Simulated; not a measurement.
# H_i (4-fold void) (+1) in a 72-atom cell of MgH2 (P4_2/mnm)

How does the lattice of MgH2 (P4_2/mnm) respond to H_i (4-fold void) at charge +1, and which states lie at the filling edge? The model is a cell of 72 host atoms with 1 H put in.

Calculated with an electronic-structure code; plane-wave PAW DFT, PBE; relaxation and single points of a defect supercell at fixed charge in a uniform background.

## Step 1: The starting structure

The cell holds 73 atoms: 24 Mg and 49 H. Its edges and angles: a = 9.032 Å, b = 9.032 Å, c = 9.039 Å, α = 90.0°, β = 90.0°, γ = 90.0°. It derives from MgH2 (space group P4_2/mnm). Nearest the centre at fractional (0.250, 0.000, 0.750): H73 at 0.00 Å, H36 at 1.80 Å, H33 at 1.80 Å, H16 at 1.80 Å, H17 at 1.80 Å, Mg14 at 2.38 Å, Mg13 at 2.38 Å, Mg50 at 2.38 Å. The cell carries charge +1.

Coordinates:

```xyz
73
Lattice="9.0325 0.0000 0.0000 0.0000 9.0325 0.0000 0.0000 0.0000 9.0391" Properties=species:S:1:pos:R:3 pbc="T T T"
Mg    2.2581    2.2581    1.5065
Mg    0.0000    0.0000    0.0000
H     3.1418    3.1418    0.0000
H     3.6326    0.8836    1.5065
H     1.3745    1.3745    0.0000
H     0.8836    3.6326    1.5065
Mg    2.2581    2.2581    4.5196
Mg    0.0000    0.0000    3.0130
H     3.1418    3.1418    3.0130
H     3.6326    0.8836    4.5196
H     1.3745    1.3745    3.0130
H     0.8836    3.6326    4.5196
Mg    2.2581    2.2581    7.5326
Mg    0.0000    0.0000    6.0261
H     3.1418    3.1418    6.0261
H     3.6326    0.8836    7.5326
H     1.3745    1.3745    6.0261
H     0.8836    3.6326    7.5326
Mg    2.2581    6.7744    1.5065
Mg    0.0000    4.5162    0.0000
H     3.1418    7.6580    0.0000
H     3.6326    5.3999    1.5065
H     1.3745    5.8907    0.0000
H     0.8836    8.1489    1.5065
Mg    2.2581    6.7744    4.5196
Mg    0.0000    4.5162    3.0130
H     3.1418    7.6580    3.0130
H     3.6326    5.3999    4.5196
H     1.3745    5.8907    3.0130
H     0.8836    8.1489    4.5196
Mg    2.2581    6.7744    7.5326
Mg    0.0000    4.5162    6.0261
H     3.1418    7.6580    6.0261
H     3.6326    5.3999    7.5326
H     1.3745    5.8907    6.0261
H     0.8836    8.1489    7.5326
Mg    6.7744    2.2581    1.5065
Mg    4.5162    0.0000    0.0000
H     7.6580    3.1418    0.0000
H     8.1489    0.8836    1.5065
H     5.8907    1.3745    0.0000
H     5.3999    3.6326    1.5065
Mg    6.7744    2.2581    4.5196
Mg    4.5162    0.0000    3.0130
H     7.6580    3.1418    3.0130
H     8.1489    0.8836    4.5196
H     5.8907    1.3745    3.0130
H     5.3999    3.6326    4.5196
Mg    6.7744    2.2581    7.5326
Mg    4.5162    0.0000    6.0261
H     7.6580    3.1418    6.0261
H     8.1489    0.8836    7.5326
H     5.8907    1.3745    6.0261
H     5.3999    3.6326    7.5326
Mg    6.7744    6.7744    1.5065
Mg    4.5162    4.5162    0.0000
H     7.6580    7.6580    0.0000
H     8.1489    5.3999    1.5065
H     5.8907    5.8907    0.0000
H     5.3999    8.1489    1.5065
Mg    6.7744    6.7744    4.5196
Mg    4.5162    4.5162    3.0130
H     7.6580    7.6580    3.0130
H     8.1489    5.3999    4.5196
H     5.8907    5.8907    3.0130
H     5.3999    8.1489    4.5196
Mg    6.7744    6.7744    7.5326
Mg    4.5162    4.5162    6.0261
H     7.6580    7.6580    6.0261
H     8.1489    5.3999    7.5326
H     5.8907    5.8907    6.0261
H     5.3999    8.1489    7.5326
H     2.2581    0.0000    6.7794
```

Screening for the image-charge correction: ε∞ = (4.16, 4.16, 4.21), ε0 = (11.89, 11.89, 8.50), from a response run on this crystal (DFPT, PBEsol) at that run's own cell.

The cell's shortest repeat is 9.0 Å.

## Step 2: Geometry, PBE

Random displacements of about 0.05 Å break the site symmetry at the start, so that the relaxation can reach a distorted minimum if there is one. Forces are taken at the zone centre alone. The cell holds 1 electron fewer than the neutral one, with a uniform background that keeps it neutral on the whole.

Contents of qp1.relax_smeared/input.yaml:

```yaml
crystal:
  lattice:
    - [4.51624632, 0.0, 0.0]
    - [0.0, 4.51624632, 0.0]
    - [0.0, 0.0, 3.01304723]
  atoms:
    - { symbol: Mg, position: [0.5, 0.5, 0.5] }
    - { symbol: Mg, position: [0.0, 0.0, 0.0] }
    - { symbol: H, position: [0.69565655, 0.69565655, 0.0] }
    - { symbol: H, position: [0.80434345, 0.19565655, 0.5] }
    - { symbol: H, position: [0.30434345, 0.30434345, 0.0] }
    - { symbol: H, position: [0.19565655, 0.80434345, 0.5] }
  supercell: [2, 2, 3]
  defects: [{ interstitial: { symbol: H, position: [0.25, 0.0, 0.75] } }]
total_charge: 1
basis:
  ecutwfc: 420
  xc_grid: 2
hamiltonian:
  xc: pbe
kpoints:
  mp_grid: { grid: [1, 1, 1] }
scf:
  occupations: { method: fermi_dirac, width: 0.01 }
  max_iter: 80
output:
  forces: true
  charged_corrections: { epsilon: [4.16, 4.16, 4.21], static_epsilon: [11.89, 11.89, 8.5] }
relax:
  f_tol: 0.01
  max_steps: 80
  random_displacement: { amplitude: 0.05, seed: 7 }
checkpoint:
  write: "../qp1.relax_smeared.run"
  compress: false
  write_wavefunctions: true
  write_every: 100000
```

The run is started by

```
dft run input.yaml --threads 4 --pin off --max-ram 7536MiB --backend cpu --events-out ev --progress --plain --runs-dir out
```

Numbers of over 12 decimals in the logs are rounded to 6 here.

What it wrote:

```text
[... repeated set-up lines and file paths are left out, and long positions are rounded to six places ...]
Engine: dft, x86_64-unknown-linux-gnu
Pseudopotentials: kind: paw
Pseudopotential: Mg, paw, valence charge 10, recommended cutoff 420 eV (normal), Mg.paw
Pseudopotential: H, paw, valence charge 1, recommended cutoff 420 eV (normal), H.paw
Functional definition: PBE
  parameter kappa = 0.804
  parameter beta = 0.066725
  exchange = pbe_x(kappa = kappa, mu = beta*pi^2/3)
  correlation = pbe_c(beta = beta)
Crystal: 73 atoms, lattice volume = 737.467 Å³
Basis set: ecut = 420 eV, 14371 PW (Γ), exchange–correlation on 128×128×128 points (8 copies of the dense FFT grid, shifted against one another)
Bands: 217, of which v1, the nominal top of the filled ones, is band 144 counted from 1 (143 counted from 0)
Symmetry: 1 space group operations
k-points: 1
Non-local potential: Mg, projectors of the file, l = 0: 3, l = 1: 2, l = 2: 1
Non-local potential: H, projectors of the file, l = 0: 2, l = 1: 1
PAW form: soft (Blöchl's): semilocal exchange-correlation on the pseudo side does not see the compensation charge
PAW one-centre angular grid: Mg, 110 points (default); XC on 64 Gauss nodes
PAW one-centre angular grid: H, 110 points (default); XC on 64 Gauss nodes
Initial density: superposition of atomic densities (neutral atoms scaled as one to the charged cell's electrons: chi_scale 0, normalization atom), corrected by the library's trained network
Initial wavefunctions: pseudopotential atomic-orbital guess
Functional: x = pbe(κ = 0.804, μ = 0.219515), c = pbe(β = 0.066725)
SCF iter   1: F=—  HF=-46961.968471 eV  |F-HF|=—  |Δ(HF+E_count)|=         —  Δρ=1.13e-2  dr2=1.66e0  ethr=1.77e-3  ⟨swp⟩=6.0  Hψ=980  notcnv=0  defer=27
preconditioner: auto → Resta (q_TF=auto, 2.333 Å⁻¹)  ε∞=2.8  [insulator: Δε(μ)=2.449 eV  Ē_g=10.059 eV  σ=0.010 eV  W_gap=1.00  n_scr=170 (ndim 8)  ℏωp=13.4 eV  f_vac=0.000  D(μ)=0.00/eV (n_scr^D=0)  ε∞_Penn≈2.8]
SCF iter   2: F=—  HF=-46961.462867 eV  |F-HF|=—  |Δ(HF+E_count)|=   5.06e-1  Δρ=4.54e-3  dr2=2.54e-1  ethr=5.76e-4  ⟨swp⟩=2.0  Hψ=256  notcnv=0  defer=67
SCF iter   3: F=—  HF=-46961.373555 eV  |F-HF|=—  |Δ(HF+E_count)|=   8.93e-2  Δρ=1.35e-3  dr2=1.82e-2  ethr=8.82e-5  ⟨swp⟩=5.0  Hψ=212  notcnv=0  defer=67
SCF iter   4: F=—  HF=-46961.370734 eV  |F-HF|=—  |Δ(HF+E_count)|=   2.82e-3  Δρ=2.41e-4  dr2=4.61e-4  ethr=6.33e-6  ⟨swp⟩=2.0  Hψ=304  notcnv=0  defer=67
SCF iter   5: F=—  HF=-46961.371202 eV  |F-HF|=—  |Δ(HF+E_count)|=   4.68e-4  Δρ=6.82e-5  dr2=5.01e-5  ethr=1.60e-7  ⟨swp⟩=2.0  Hψ=198  notcnv=0  defer=67
SCF iter   6: F=—  HF=-46961.371216 eV  |F-HF|=—  |Δ(HF+E_count)|=   1.42e-5  Δρ=1.92e-5  dr2=3.30e-6  ethr=1.74e-8  ⟨swp⟩=2.0  Hψ=197  notcnv=0  defer=67
SCF iter   7: F=-46961.371220 eV  HF=-46961.371220 eV  |F-HF|=1.32e-7  |Δ(HF+E_count)|=   3.38e-6  Δρ=4.95e-6  dr2=2.46e-7  ethr=8.68e-10  ⟨swp⟩=4.0  Hψ=538  notcnv=0
SCF 1 converged in 7 iterations: F = -46961.371220 eV  dr2 = 2.46e-7
  greatest PAW one-centre occupation: 1.000 electrons in one spin orbital (limit 2), on the Mg atom at site 12 (counted from 0), in its partial waves of l = 0
relax step   1: F+E_penalty+E_count = -46961.37121972 eV  Δ(F+E_penalty+E_count) = +0.000e0 eV  max|allowed force component| = 9.806e-1 eV/Å  Δτ_max = 0.0000 Å  (7 SCF iters, dr2 threshold 2.50e-6 eV, accepted)
[... the SCF cycles and remarks between the steps are left out from here to the last step ...]
relax step   2: F+E_penalty+E_count = -46962.43497585 eV  Δ(F+E_penalty+E_count) = -1.064e0 eV  max|allowed force component| = 6.648e-1 eV/Å  Δτ_max = 0.1950 Å  (5 SCF iters, dr2 threshold 6.01e-5 eV, accepted)
relax step   3: F+E_penalty+E_count = -46962.97183713 eV  Δ(F+E_penalty+E_count) = -5.369e-1 eV  max|allowed force component| = 1.141e0 eV/Å  Δτ_max = 0.1951 Å  (5 SCF iters, dr2 threshold 2.76e-5 eV, accepted)
relax step   4: F+E_penalty+E_count = -46963.47088757 eV  Δ(F+E_penalty+E_count) = -4.991e-1 eV  max|allowed force component| = 6.554e-1 eV/Å  Δτ_max = 0.1948 Å  (4 SCF iters, dr2 threshold 1.00e-4 eV, accepted)
relax step   5: F+E_penalty+E_count = -46963.66988719 eV  Δ(F+E_penalty+E_count) = -1.990e-1 eV  max|allowed force component| = 2.294e0 eV/Å  Δτ_max = 0.1955 Å  (5 SCF iters, dr2 threshold 1.00e-4 eV, accepted)
relax step   6: F+E_penalty+E_count = -46963.95544964 eV  Δ(F+E_penalty+E_count) = -2.856e-1 eV  max|allowed force component| = 2.666e-1 eV/Å  Δτ_max = 0.1927 Å  (5 SCF iters, dr2 threshold 1.00e-4 eV, accepted)
relax step   7: F+E_penalty+E_count = -46964.02118857 eV  Δ(F+E_penalty+E_count) = -6.574e-2 eV  max|allowed force component| = 1.124e-1 eV/Å  Δτ_max = 0.0908 Å  (5 SCF iters, dr2 threshold 4.44e-6 eV, accepted)
relax step   8: F+E_penalty+E_count = -46964.04955967 eV  Δ(F+E_penalty+E_count) = -2.837e-2 eV  max|allowed force component| = 1.601e-1 eV/Å  Δτ_max = 0.1413 Å  (6 SCF iters, dr2 threshold 7.90e-7 eV, accepted)
relax step   9: F+E_penalty+E_count = -46964.06158458 eV  Δ(F+E_penalty+E_count) = -1.202e-2 eV  max|allowed force component| = 8.865e-1 eV/Å  Δτ_max = 0.1952 Å  (5 SCF iters, dr2 threshold 4.56e-6 eV, accepted)
relax step  10: F+E_penalty+E_count = -46964.11913142 eV  Δ(F+E_penalty+E_count) = -5.755e-2 eV  max|allowed force component| = 1.966e-1 eV/Å  Δτ_max = 0.2000 Å  (5 SCF iters, dr2 threshold 1.00e-4 eV, accepted)
relax step  11: F+E_penalty+E_count = -46964.14780248 eV  Δ(F+E_penalty+E_count) = -2.867e-2 eV  max|allowed force component| = 1.737e-1 eV/Å  Δτ_max = 0.2000 Å  (5 SCF iters, dr2 threshold 2.42e-6 eV, accepted)
relax step  12: F+E_penalty+E_count = -46964.15520611 eV  Δ(F+E_penalty+E_count) = -7.404e-3 eV  max|allowed force component| = 2.202e-2 eV/Å  Δτ_max = 0.0972 Å  (5 SCF iters, dr2 threshold 1.89e-6 eV, accepted)
relax step  13: F+E_penalty+E_count = -46964.15587183 eV  Δ(F+E_penalty+E_count) = -6.657e-4 eV  max|allowed force component| = 1.231e-2 eV/Å  Δτ_max = 0.0214 Å  (5 SCF iters, accepted)
SCF iter   1: F=—  HF=-46964.155681 eV  |F-HF|=—  |Δ(HF+E_count)|=         —  Δρ=2.44e-4  dr2=2.94e-4  ethr=8.71e-7  ⟨swp⟩=5.0  Hψ=512  notcnv=0  defer=35
SCF iter   2: F=—  HF=-46964.155611 eV  |F-HF|=—  |Δ(HF+E_count)|=   6.97e-5  Δρ=1.15e-4  dr2=6.25e-5  ethr=1.02e-7  ⟨swp⟩=2.0  Hψ=251  notcnv=0  defer=37
SCF iter   3: F=—  HF=-46964.155971 eV  |F-HF|=—  |Δ(HF+E_count)|=   3.61e-4  Δρ=1.08e-5  dr2=9.09e-7  ethr=2.17e-8  ⟨swp⟩=2.0  Hψ=197  notcnv=0  defer=37
SCF iter   4: F=-46964.155972 eV  HF=-46964.155972 eV  |F-HF|=1.99e-8  |Δ(HF+E_count)|=   3.02e-7  Δρ=1.61e-6  dr2=2.52e-8  ethr=3.47e-11  ⟨swp⟩=5.0  Hψ=558  notcnv=0
SCF 14 converged in 4 iterations: F = -46964.155972 eV  dr2 = 2.52e-8
relax step  14: F+E_penalty+E_count = -46964.15597181 eV  Δ(F+E_penalty+E_count) = -9.998e-5 eV  max|allowed force component| = 1.051e-3 eV/Å  Δτ_max = 0.0074 Å  (4 SCF iters, accepted)
NSCF: frozen V_eff on 1 k-points
the band table was solved once a step of the walk had ended and its energy, with any forces and stress, was formed, with the checks that follow a solve (930 applications of the Hamiltonian). They found nothing against the state; [...]
SCF converged after 4 iterations
Free energy (F): -46964.155972 eV
Harris-Foulkes:  -46964.155972 eV  (|F-HF|=1.99e-8)
Internal energy: -46964.155972 eV  (E = F + TS)
E sigma→0 (E₀):  -46964.155972 eV
Fermi energy:    3.908510 eV
--- Per-component energies (eV) ---
  E_band       = -9020.203184
  E_kinetic    = 2506.616764
  E_local      = -41460.207792  (includes V_loc(G=0)·N_el)
  E_nonlocal   = 2352.547071
  E_hartree    = 14878.388399
  E_xc         = -1143.784017
  E_vxc        = -1475.956150  (∫ρ·V_xc dr)
  E_paw        = -7040.768083  (= ΣΔE_a)
  E_vpaw       = -699.917842  (= ΣTr[D̂ρ^β])
  E_aug_tail   = -0.063456  (compensation charges beyond the density's cutoff)
  E_ewald      = -17056.884857
  E_smearing   = -0.000000  (= −TS)
  E_closure    = 0.000000  (closes the sum)
  E_deformation_potential = 9.990666  (in the stress; not in F)
  Σ components = -46964.155972   (vs F -46964.155972, Δ=0.00e0)
--- Forces (eV/Å), atoms counted from 1 ---
  atom   1  Mg    -0.00017156    -0.00020961    -0.00022585
  atom   2  Mg     0.00098853    -0.00024692    -0.00017218
  [... 7 atoms left out ...]
  atom  10  H      0.00051901    -0.00056020    -0.00005261
  [... 2 atoms left out ...]
  atom  13  Mg    -0.00066717    -0.00086867     0.00015562
  atom  14  Mg     0.00077229    -0.00042991     0.00036967
  [... 1 atom left out ...]
  atom  16  H      0.00102064     0.00014737    -0.00004623
  atom  17  H     -0.00020697    -0.00006734    -0.00025529
  [... 13 atoms left out ...]
  atom  31  Mg    -0.00000286     0.00105030    -0.00010406
  [... 1 atom left out ...]
  atom  33  H     -0.00013616    -0.00029187    -0.00020991
  [... 2 atoms left out ...]
  atom  36  H     -0.00016206     0.00028943     0.00001291
  [... 13 atoms left out ...]
  atom  50  Mg    -0.00093126     0.00049154    -0.00102173
  [... 22 atoms left out ...]
  atom  73  H      0.00039155     0.00033405     0.00040785
  max |Σ_I F_I| component: 8.20e-5 eV/Å
--- Charged-cell corrections in eV (Makov–Payne, q = +1.000 e, ε = [11.890, 11.890, 8.500]) ---
  F (periodic)     = -46964.155972  (uncorrected; the corrections below are reported, never added to it)
  E_corr1          = +0.210587  (monopole, q²α_M/2ε̄L, of the cell on which ε is isotropic)
  F Makov-Payne    = -46963.945384  (F + E_corr1; no measured alignment; for a localised charge, not one spread in a band: unchecked)
  no potential alignment in this run, which stands beside a crystal: run the host's input off dft write-host-input, and read the two finished runs by dft place-levels (neither reads a slab, a wire or a sheet, whose cell leaves a vacuum)
--- Band table (eV) ---
  k-point 0: bands = ["-72.0406", "-72.0403", "-71.9586", "-71.7652", [... 209 left out ...] "13.6786", "13.7500", "13.8496", "13.8508"]
--- Relaxed structure (14 steps of the walk, 14 accepted, 0 SCFs on fresh bases) ---
  F+E_penalty+E_count = -46964.15597181 eV   max|allowed force component| = 1.051e-3 eV/Å
  atoms:
    - { symbol: Mg, position: [0.251103, 0.245447, 0.163873] }
    - { symbol: Mg, position: [-0.002273, -0.001337, -0.001187] }
    [... 7 atoms left out ...]
    - { symbol: H, position: [0.404931, 0.091614, 0.505779] }
    [... 2 atoms left out ...]
    - { symbol: Mg, position: [0.220072, 0.276572, 0.832257] }
    - { symbol: Mg, position: [-0.002272, -0.001326, 0.665685] }
    [... 1 atom left out ...]
    - { symbol: H, position: [0.423493, 0.132785, 0.832205] }
    - { symbol: H, position: [0.153481, 0.150870, 0.672390] }
    [... 13 atoms left out ...]
    - { symbol: Mg, position: [0.246372, 0.746901, 0.832254] }
    [... 1 atom left out ...]
    - { symbol: H, position: [0.348592, 0.851495, 0.668789] }
    [... 2 atoms left out ...]
    - { symbol: H, position: [0.095722, 0.901220, 0.832247] }
    [... 13 atoms left out ...]
    - { symbol: Mg, position: [0.521171, -0.024615, 0.648873] }
    [... 22 atoms left out ...]
    - { symbol: H, position: [0.363302, 0.072595, 0.832140] }
```

Run time: 23 s. Hardware: 4 threads of Intel Xeon Platinum 8375C at 2.90GHz (Ice Lake), shared host; peak memory 0.86 GiB.

Relaxation path:

| step | energy less that of the first step (eV) | largest force component (eV/Å) |
| --- | --- | --- |
| 1 | 0.0000 | 0.9806 |
| 2 | -1.0638 | 0.6648 |
| 3 | -1.6006 | 1.1415 |
| 4 | -2.0997 | 0.6554 |
| 5 | -2.2987 | 2.2939 |
| 6 | -2.5842 | 0.2666 |
| 7 | -2.6500 | 0.1124 |
| 8 | -2.6783 | 0.1601 |
| 9 | -2.6904 | 0.8865 |
| 10 | -2.7479 | 0.1966 |
| 11 | -2.7766 | 0.1737 |
| 12 | -2.7840 | 0.0220 |
| 13 | -2.7847 | 0.0123 |
| 14 | -2.7848 | 0.0011 |

The atoms that moved most (Å, from the sites as typed, ahead of the random displacement, the mean shift of all atoms taken out):

| atom | dx | dy | dz | length |
| --- | --- | --- | --- | --- |
| H73 | 1.021 | 0.658 | 0.742 | 1.424 |
| H16 | 0.190 | 0.319 | -0.011 | 0.371 |
| Mg13 | -0.273 | 0.243 | -0.010 | 0.365 |
| Mg50 | 0.189 | -0.220 | -0.161 | 0.331 |
| Mg38 | 0.188 | -0.219 | 0.141 | 0.321 |
| H18 | -0.161 | 0.131 | -0.010 | 0.208 |
| H66 | 0.043 | -0.074 | -0.152 | 0.174 |
| H60 | 0.043 | -0.074 | 0.131 | 0.156 |

The largest force component ends at 0.0011 eV/Å, within the tolerance of 0.01 eV/Å. The energy fell by 2.78 eV, counted from the randomly displaced start.

Neighbours of H73 at the end:

| atom | distance (Å) |
| --- | --- |
| H16 | 0.769 |
| Mg13 | 2.251 |
| Mg50 | 2.356 |
| Mg38 | 2.357 |
| H17 | 2.485 |
| H5 | 2.487 |
| H33 | 2.487 |
| H21 | 2.489 |

Among the atoms that came to bonding distance: H16–H73 0.77 Å (from 1.80).

(Continued in part 2 of 2.)

[Logs are printed without paths, hosts, clocks, repeated set-up lines and the standing remarks that a program may print on its own settings, such as how far it seeks lower states.]

[Hosts, paths, dates, database ids (printed as entryN), source tags and the programs' standing remarks are cut or masked in the printed files.]

[A defect's name tells the site on which it was built; relaxed atoms can leave that site.]

[For some hosts the program warned that the k-mesh of the response run may be too coarse for force constants and the static dielectric constant; such warnings are not shown here.]
